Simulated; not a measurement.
# Ga2O3 (C2/m):Zr_Ga, thermodynamic levels from a 120-atom cell

Charge states of Zr_Ga in Ga2O3 (C2/m), set against the band edges. Model: a cell of 120 host atoms with 1 Ga taken out and 1 Zr put in.

Calculated with an electronic-structure code; place-levels on r2SCAN runs: charge-transition levels and formation energies with image-charge correction and potential alignment at the atomic sites; PAW set soft_1.

Experimental background.

For Ga2O3, monoclinic beta (nominally undoped (-201) EFG wafer, 0.65 mm thick, 300 K), “Theoretical and experimental investigation of optical absorption anisotropy in beta-Ga2O3” (2015, arxiv:1511.02601) gives, by polarised optical absorption, Tauc extrapolation: band gap (optical absorption edge, E parallel to [102]) 4.52 eV [Absorption onset of a 0.65 mm thick n-type (-201) wafer, a different sample from the E||c …].

Report form: the programs' logs are mostly left out.

### Step 1. Starting point

The cell holds 120 atoms: 47 Ga, 72 O and 1 Zr. Cell: a = 12.253 Å, b = 9.117 Å, c = 11.616 Å, α = 90.0°, β = 103.8°, γ = 90.0°. It derives from Ga2O3 (space group C2/m). Nearest the centre at fractional (0.591, 0.500, 0.397): Zr48 at 0.00 Å, O78 at 1.83 Å, O90 at 1.84 Å, O50 at 1.84 Å, O56 at 1.87 Å, Ga88 at 3.04 Å, Ga8 at 3.04 Å, Ga42 at 3.28 Å.

Known beforehand: the electronic dielectric constant, (4.07, 4.18, 4.18), and the static one, principal values (10.78, 10.83, 13.86), computed on the host (DFPT, PBEsol, on the r2SCAN cell), and a cell off the functional's own equilibrium shifts the ionic part.

The cell's shortest repeat is 9.1 Å.

### Step 2. Charge states

A transition level is the Fermi level at which two charge states cost the same, so each charge needs its own total energy, at its own relaxed structure.

Random displacements of about 0.05 Å break the site symmetry at the start, so that the relaxation can reach a distorted minimum if there is one. Forces are taken at one point at (¼, ¼, ¼). The cell holds 1 electron more than the neutral one, with a uniform background that keeps it neutral on the whole.

The sampling was tested on the host first: at the k-points planned (1x1x1 shifted 0.25 0.25 0.25) its energy lies 0.000 eV an atom from the dense-mesh value, under the bound of 0.02 eV set for this test; that bounds the host's error, not the defect's.

One of the inputs; charge, spin and start change from state to state.

Input file qm1.relax/input.yaml:

```yaml
crystal:
  lattice:
    - [12.25319083, 0.0, -0.00523009]
    - [0.0, 9.11688287, 0.0]
    - [-2.76692459, 0.0, 11.28190484]
  atoms:
    - { symbol: Ga, position: [0.34129147, 0.0, 0.34277278] }
    - { symbol: Ga, position: [0.84129147, 0.16666667, 0.34277278] }
[... 5 atom lines left out ...]
    - { symbol: Ga, position: [0.5905239, 0.16666667, 0.39740365] }
[... 32 atom lines left out ...]
    - { symbol: Ga, position: [0.34129147, 0.33333333, 0.34277278] }
    - { symbol: Ga, position: [0.84129147, 0.5, 0.34277278] }
[... 1 atom line left out ...]
    - { symbol: Ga, position: [0.65870853, 0.33333333, 0.15722722] }
[... 3 atom lines left out ...]
    - { symbol: Zr, position: [0.5905239, 0.5, 0.39740365] }
[... 1 atom line left out ...]
    - { symbol: O, position: [0.503746, 0.33333333, 0.37190185] }
    - { symbol: O, position: [0.496254, 0.33333333, 0.12809815] }
[... 1 atom line left out ...]
    - { symbol: O, position: [0.32666853, 0.5, 0.21823812] }
[... 2 atom lines left out ...]
    - { symbol: O, position: [0.67333147, 0.5, 0.28176188] }
[... 2 atom lines left out ...]
    - { symbol: O, position: [0.33580996, 0.5, 0.44544077] }
    - { symbol: O, position: [0.83580996, 0.33333333, 0.44544077] }
[... 3 atom lines left out ...]
    - { symbol: Ga, position: [0.65870853, 0.33333333, 0.65722722] }
[... 13 atom lines left out ...]
    - { symbol: O, position: [0.66419004, 0.5, 0.55455923] }
[... 2 atom lines left out ...]
    - { symbol: Ga, position: [0.34129147, 0.66666667, 0.34277278] }
[... 2 atom lines left out ...]
    - { symbol: Ga, position: [0.65870853, 0.66666667, 0.15722722] }
[... 3 atom lines left out ...]
    - { symbol: Ga, position: [0.5905239, 0.83333333, 0.39740365] }
[... 1 atom line left out ...]
    - { symbol: O, position: [0.503746, 0.66666667, 0.37190185] }
    - { symbol: O, position: [0.496254, 0.66666667, 0.12809815] }
[... 8 atom lines left out ...]
    - { symbol: O, position: [0.83580996, 0.66666667, 0.44544077] }
[... 3 atom lines left out ...]
    - { symbol: Ga, position: [0.65870853, 0.66666667, 0.65722722] }
[... 15 atom lines left out ...]
    - { symbol: O, position: [0.83580996, 0.66666667, 0.94544077] }
  host:
    repeats: [1, 3, 2]
    atoms:
      - { symbol: Ga, position: [0.34129147, 0.0, 0.68554557] }
      - { symbol: Ga, position: [0.84129147, 0.5, 0.68554557] }
      # ... 18 more atoms of the perfect host
total_charge: -1
basis:
  ecutwfc: 500
  xc_grid: 2
hamiltonian:
  xc: r2scan
  pseudopotentials: { kind: paw, paw: { folder: soft_1 } }
kpoints:
  mp_grid: { grid: [1, 1, 1], shift: [0.25, 0.25, 0.25] }
scf:
  occupations: { method: fixed }
  max_iter: 100
output:
  forces: true
  charged_corrections:
    epsilon: [4.07, 4.18, 4.18]
    static_epsilon: [[11.02, 0.0, -0.83], [0.0, 10.83, 0.0], [-0.83, 0.0, 13.62]]
    defect_position: [0.590524, 0.5, 0.397404]
relax:
  f_tol: 0.02
  max_steps: 80
  random_displacement: { amplitude: 0.05, seed: 9946 }
checkpoint:
  write: "../qm1.relax.run"
  compress: false
  write_wavefunctions: true
  write_every: 100000
```

On the command line:

```bash
$ dft run input.yaml --threads 32 --pin off --max-ram 56524MiB --backend cuda --events-out ev --progress --plain --runs-dir out --max-vram 78GiB
```

The relaxed structure is kept and the sampling changed to a 2×2×2 shifted mesh.

The run of this state that the levels use, under r2SCAN:

Input file qm1.point/input.yaml:

```yaml
crystal:
  checkpoint: "../qm1.relax.run"
  host: checkpoint
total_charge: -1
basis:
  ecutwfc: 500
  xc_grid: 2
hamiltonian:
  xc: r2scan
  pseudopotentials: { kind: paw, paw: { folder: soft_1 } }
kpoints:
  mp_grid: { grid: [2, 2, 2], shift: [0.5, 0.5, 0.5] }
scf:
  occupations: { method: fermi_dirac, width: 0.01 }
  max_iter: 100
output:
  forces: true
  eigenvalues: true
  charged_corrections:
    epsilon: [4.07, 4.18, 4.18]
    static_epsilon: [[11.02, 0.0, -0.83], [0.0, 10.83, 0.0], [-0.83, 0.0, 13.62]]
    defect_position: [0.590524, 0.5, 0.397404]
  eigenstates: { localisation: true }
  populations: true
  band_densities: [{ bands: [v1, v1] }, { bands: [c1, c1] }]
  write_density: true
  write_potential: true
  volumetric_format: npy
checkpoint:
  read: "../qm1.relax.run"
  write: "../qm1.point.run"
  compress: false
  write_wavefunctions: false
  write_every: 100000
```

Relaxations under r2SCAN at one point at (¼, ¼, ¼); times on 1 × NVIDIA GB200 with 32 threads of Arm Neoverse V2, shared host:

```tsv
charge	moment (μB)	occupations	outcome	steps	largest displacement against the far atoms (Å)	time
−1	0	fixed	converged	9	0.13	14 s
0	1	fixed	converged	8	0.12	20 s
+1	0	fixed	converged	7	0.12	11 s
−1	2	fixed	converged	8	0.13	19 s
```

Single points under r2SCAN at a 2×2×2 shifted mesh; times on 1 × NVIDIA GB200 with 32 threads of Arm Neoverse V2, shared host:

```tsv
charge	moment (μB)	occupations	outcome	time
−1	0	fermi-dirac	converged	7.2 s
0	1	fermi-dirac	converged	18 s
+1	0	fermi-dirac	converged	7.2 s
−1	2	fermi-dirac	converged	19 s
```

Distances (Å) from Zr48 to the nearest atoms after relaxation with r2SCAN:

```tsv
charge	moment (μB)	1.	2.	3.	4.	5.	6.
−1	0	O 1.94	O 1.94	O 1.95	O 1.98	Ga 3.10	Ga 3.11
−1	2	O 1.94	O 1.95	O 1.95	O 1.98	Ga 3.11	Ga 3.11
0	1	O 1.94	O 1.95	O 1.95	O 1.98	Ga 3.11	Ga 3.11
+1	0	O 1.94	O 1.95	O 1.95	O 1.98	Ga 3.11	Ga 3.11
```

### Step 3. Placing the levels, r2SCAN

A charged cell interacts with its images and the background, and its potential has another zero than the host's. place-levels removes the first by a point-charge model, screened by the static dielectric constant since the ions have relaxed around the charge, and the second by comparing potentials at atoms far from the defect.

The host is a run of the defect-free crystal in the same cutoffs, grids and k-points, so that basis and sampling errors cancel in part in the differences. Its band edges come from a run of the primitive cell that searches the zone for them. The host is run in a cell of 20 atoms on a matching mesh. Chemical potentials are energies per atom of Ga (alpha-Ga (Cmce)) and Zr (hcp), run with the same functional and cutoff.

Input file levels.point.yaml:

```yaml
host:
  run: host.point.run
  levels_from: { run: edges.point.run }
states: [qm1.point.run, q0_M1.point.run, qp1.point.run, qm1_M2.point.run]
geometry_from:
  qm1.point.run: qm1.relax.run
  q0_M1.point.run: q0_M1.relax.run
  qp1.point.run: qp1.relax.run
  qm1_M2.point.run: qm1_M2.relax.run
  host.point.run: host.relax.run
chemical_potentials:
  Ga:
    energy: -3790.270342
    dataset: <sha256 of the dataset>
  Zr:
    energy: -4195.051571
    dataset: "<sha256 of the dataset>"
epsilon: [4.07, 4.18, 4.18]
static_epsilon:
  - [11.02, 0.0, -0.83]
  - [0.0, 10.83, 0.0]
  - [-0.83, 0.0, 13.62]
vertical:
  - { from: qm1.point.run, to: qm1.point_neutral.run }
  - { from: qp1.point.run, to: qp1.point_neutral.run }
  - { from: qm1_M2.point.run, to: qm1_M2.point_neutral.run }
```

On the command line:

```bash
$ dft place-levels levels.point.yaml -- --threads 32 --pin off --max-ram 56524MiB --backend cuda --max-vram 78GiB
```

The job ended after 0.54 s (32 threads of Arm Neoverse V2, shared host).

Levels between the charges placed, in eV above the valence top:

```tsv
	gap (eV)	(+1/0)	(0/−1)
r2SCAN	3.04	3.05	3.05
```

Corrections by state:

```tsv
charge	moment (μB)	image terms and alignment (eV)	band filling (eV)	ε used	over the lowest of its charge, as the program ranks them, band filling apart (eV)
+1	0.0	0.284	-	principal values (10.78, 10.83, 13.86)	0.000
0	1.0	0.000	-0.653	-	0.000
−1	0.0	-0.081	-1.520	principal values (10.78, 10.83, 13.86)	0.000
−1	2.0	-0.082	-	principal values (10.78, 10.83, 13.86)	0.924
```

The charged structures listed were also run neutral, and place-levels reads from each pair, by the potential or the spins, how wide the charge is by which they differ; that can be the carrier of either run.

```tsv
charge	rms radius (Å)	spread where it is widest against the cell (Å)	wide from (Å)	reading
+1	8.6	5.75	2.06	wide
−1	8.6	5.75	2.06	wide
```

The neutral runs of these pairs need not share the spin of the lowest neutral state, and very wide values only mean spread over the cell.

From the program's caveats on the states, each cut to its opening words:

- charge +1, −1: it parts from the run at its places by a charge that spreads by about 5.7 Å along one vector (2.1 Å or more is wide), by its potential at epsilon [4.07, 4.18, [...]
- charge 0 (1 μB): a band-filling correction moves a carrier to the host's band edge, which changes its energy by -0.653 eV
- charge 0 (1 μB): its moments are held at its close (magnetization.spin_locking), by a field of 0.065 eV a Bohr magneton, and its energy and levels are of the state that this [...]
- charge 0 (1 μB), −1 (2 μB): flagged: stability check not made
- charge −1: a band-filling correction moves a carrier to the host's band edge, which changes its energy by -1.520 eV
- charge −1: its alignment with the host at atomic sites is doubtful: the mean over the far sites moves by -0.0732 eV from their farther parts to their nearer, more than [...]
- charge −1 (2 μB): it parts from the run at its places by a charge that spreads by about 3.9 Å along one vector (1.6 Å or more is wide), by its potential at epsilon [4.07, 4.18, [...]
- charge −1 (2 μB): its alignment with the host at atomic sites is doubtful: the mean over the far sites moves by -0.0713 eV from their farther parts to their nearer, more than [...]
- charge −1 (2 μB): its moments are held at its close (magnetization.spin_locking), by a field of 0.527 eV a Bohr magneton, and its energy and levels are of the state that this [...]

The host's formation energy from the elements is -2.085 eV per atom; it sets how far the chemical potentials can move.

Formation energies (eV), Ga-rich (Δμ(Ga) = 0.00 eV, Δμ(O) = -3.48 eV, Δμ(Zr) = 0.00 eV):

```tsv
charge	Fermi level at the valence top	at the conduction bottom
+1	-5.17	-2.13
0	-2.12	-2.12
−1	0.93	-2.11
```

Formation energies (eV), O-rich (Δμ(O) = 0.00 eV, Δμ(Ga) = -5.21 eV, Δμ(Zr) = 0.00 eV):

```tsv
charge	Fermi level at the valence top	at the conduction bottom
+1	-10.38	-7.35
0	-7.33	-7.33
−1	-4.29	-7.32
```

### Step 4. The same at the relaxations' own k-points

The relaxations' own energies give the levels at their sampling, for comparison.

Input file levels.relax_mesh.yaml:

```yaml
host:
  run: host.relax.run
  levels_from: { run: edges.relax.run }
states: [qm1.relax.run, q0_M1.relax.run, qp1.relax.run, qm1_M2.relax.run]
chemical_potentials:
  Ga:
    energy: -3790.270342
    dataset: <sha256 of the dataset>
  Zr:
    energy: -4195.051571
    dataset: "<sha256 of the dataset>"
```

On the command line:

```bash
$ dft place-levels levels.relax_mesh.yaml -- --threads 32 --pin off --max-ram 56524MiB --backend cuda --max-vram 78GiB
```

Elapsed: 0.18 s, on 32 threads.

Levels between neighbouring charges, in eV above the valence top:

```tsv
	gap (eV)	(+1/0)	(0/−1)
one point at (¼, ¼, ¼)	3.04	3.05	3.04
a 2×2×2 shifted mesh	3.04	3.05	3.05
```

Going from one point at (¼, ¼, ¼) to a 2×2×2 shifted mesh moves formation energies against the elements by up to 0.00 eV; band-filling terms, which differ between samplings, are in these energies.

### Step 5. Summary of results

- gap of the host: 3.04 eV (r2SCAN)
- level (plus 1/0): 3.05 eV above the valence top, past the conduction bottom, not a change between lowest states (3.70 eV above the valence top without the band-filling term)
- level (0/minus 1): 3.05 eV above the valence top, past the conduction bottom, not a change between lowest states (3.91 eV above the valence top without the band-filling term)
- lowest of the charges placed, just above the valence top (0.02 eV): +1
- lowest of the charges placed, just below the conduction bottom (0.02 eV): +1
- lowest formation energy at mid-gap of the charges run, Ga-rich: -3.65 eV
- lowest formation energy at mid-gap of the charges run, O-rich: -8.86 eV

Of the charges placed (−1, 0 and +1), +1 is the lowest from 0.02 eV above the valence top to 0.02 eV below the conduction bottom, a gap of 3.04 eV. Charges above +1 were not placed, so these runs say nothing of levels that involve them. States placed: +1 at 0 μB; 0 at 1 μB; −1 at 0 μB and 2 μB. Other spin states or structures, where not listed, weren't placed. The program finds carriers beyond a band edge of the host and adds a band-filling term at charge −1 (-1.52 eV) and 0 (-0.65 eV); steps to such a charge show no bound level, and a defect level inside a band would be read the same way. Zr is taken at its element; compounds, which aren't counted here, bound the chemical potentials and would shift these formation energies. The lowest formation energy (Ga-rich and O-rich) is negative across the gap, so the defect would form by itself: these chemical potentials lie beyond what competing compounds allow, or the host is unstable against it. Going from one point at (¼, ¼, ¼) to a 2×2×2 shifted mesh moves formation energies against the elements by up to 0.00 eV; band-filling terms, which differ between samplings, are in these energies. The program doubts the alignment of potentials for at least one state, a sign that the cell is small. What this leaves open: r2SCAN makes the gap too small and tends to spread out bound carriers; where a gas molecule sets a chemical potential or the host's formation energy, its binding is uncorrected.

Comparison with the measured values:

| quantity | measured | r2SCAN |
| --- | --- | --- |
| band gap (least gap of the host; the measured gap is an optical one, which needn't be the least gap) (eV) | 4.52 | 3.04 (-1.48 eV) |

Measured values from arxiv:1511.02601 (2015).

How well it matches: The band gap is off by -1.48 eV: a clear miss. Local and semilocal functionals usually give gaps below the measured ones. An optical gap can lie under the band gap by the exciton's binding. Zero-point and thermal motion shift the measured gap.

[Logs are printed without paths, hosts, clocks, repeated set-up lines and the standing remarks that a program may print on its own settings, such as how far it seeks lower states.]

[Hosts, paths, dates, database ids (printed as entryN), source tags and the programs' standing remarks are cut or masked in the printed files.]

[Where a table of states has a column of steps, it counts the stored structures, which are thinned; the runs took as many ionic steps or more.]

[A defect's name tells the site on which it was built; relaxed atoms can leave that site.]

[For some hosts the program warned that the k-mesh of the response run may be too coarse for force constants and the static dielectric constant; such warnings are not shown here.]
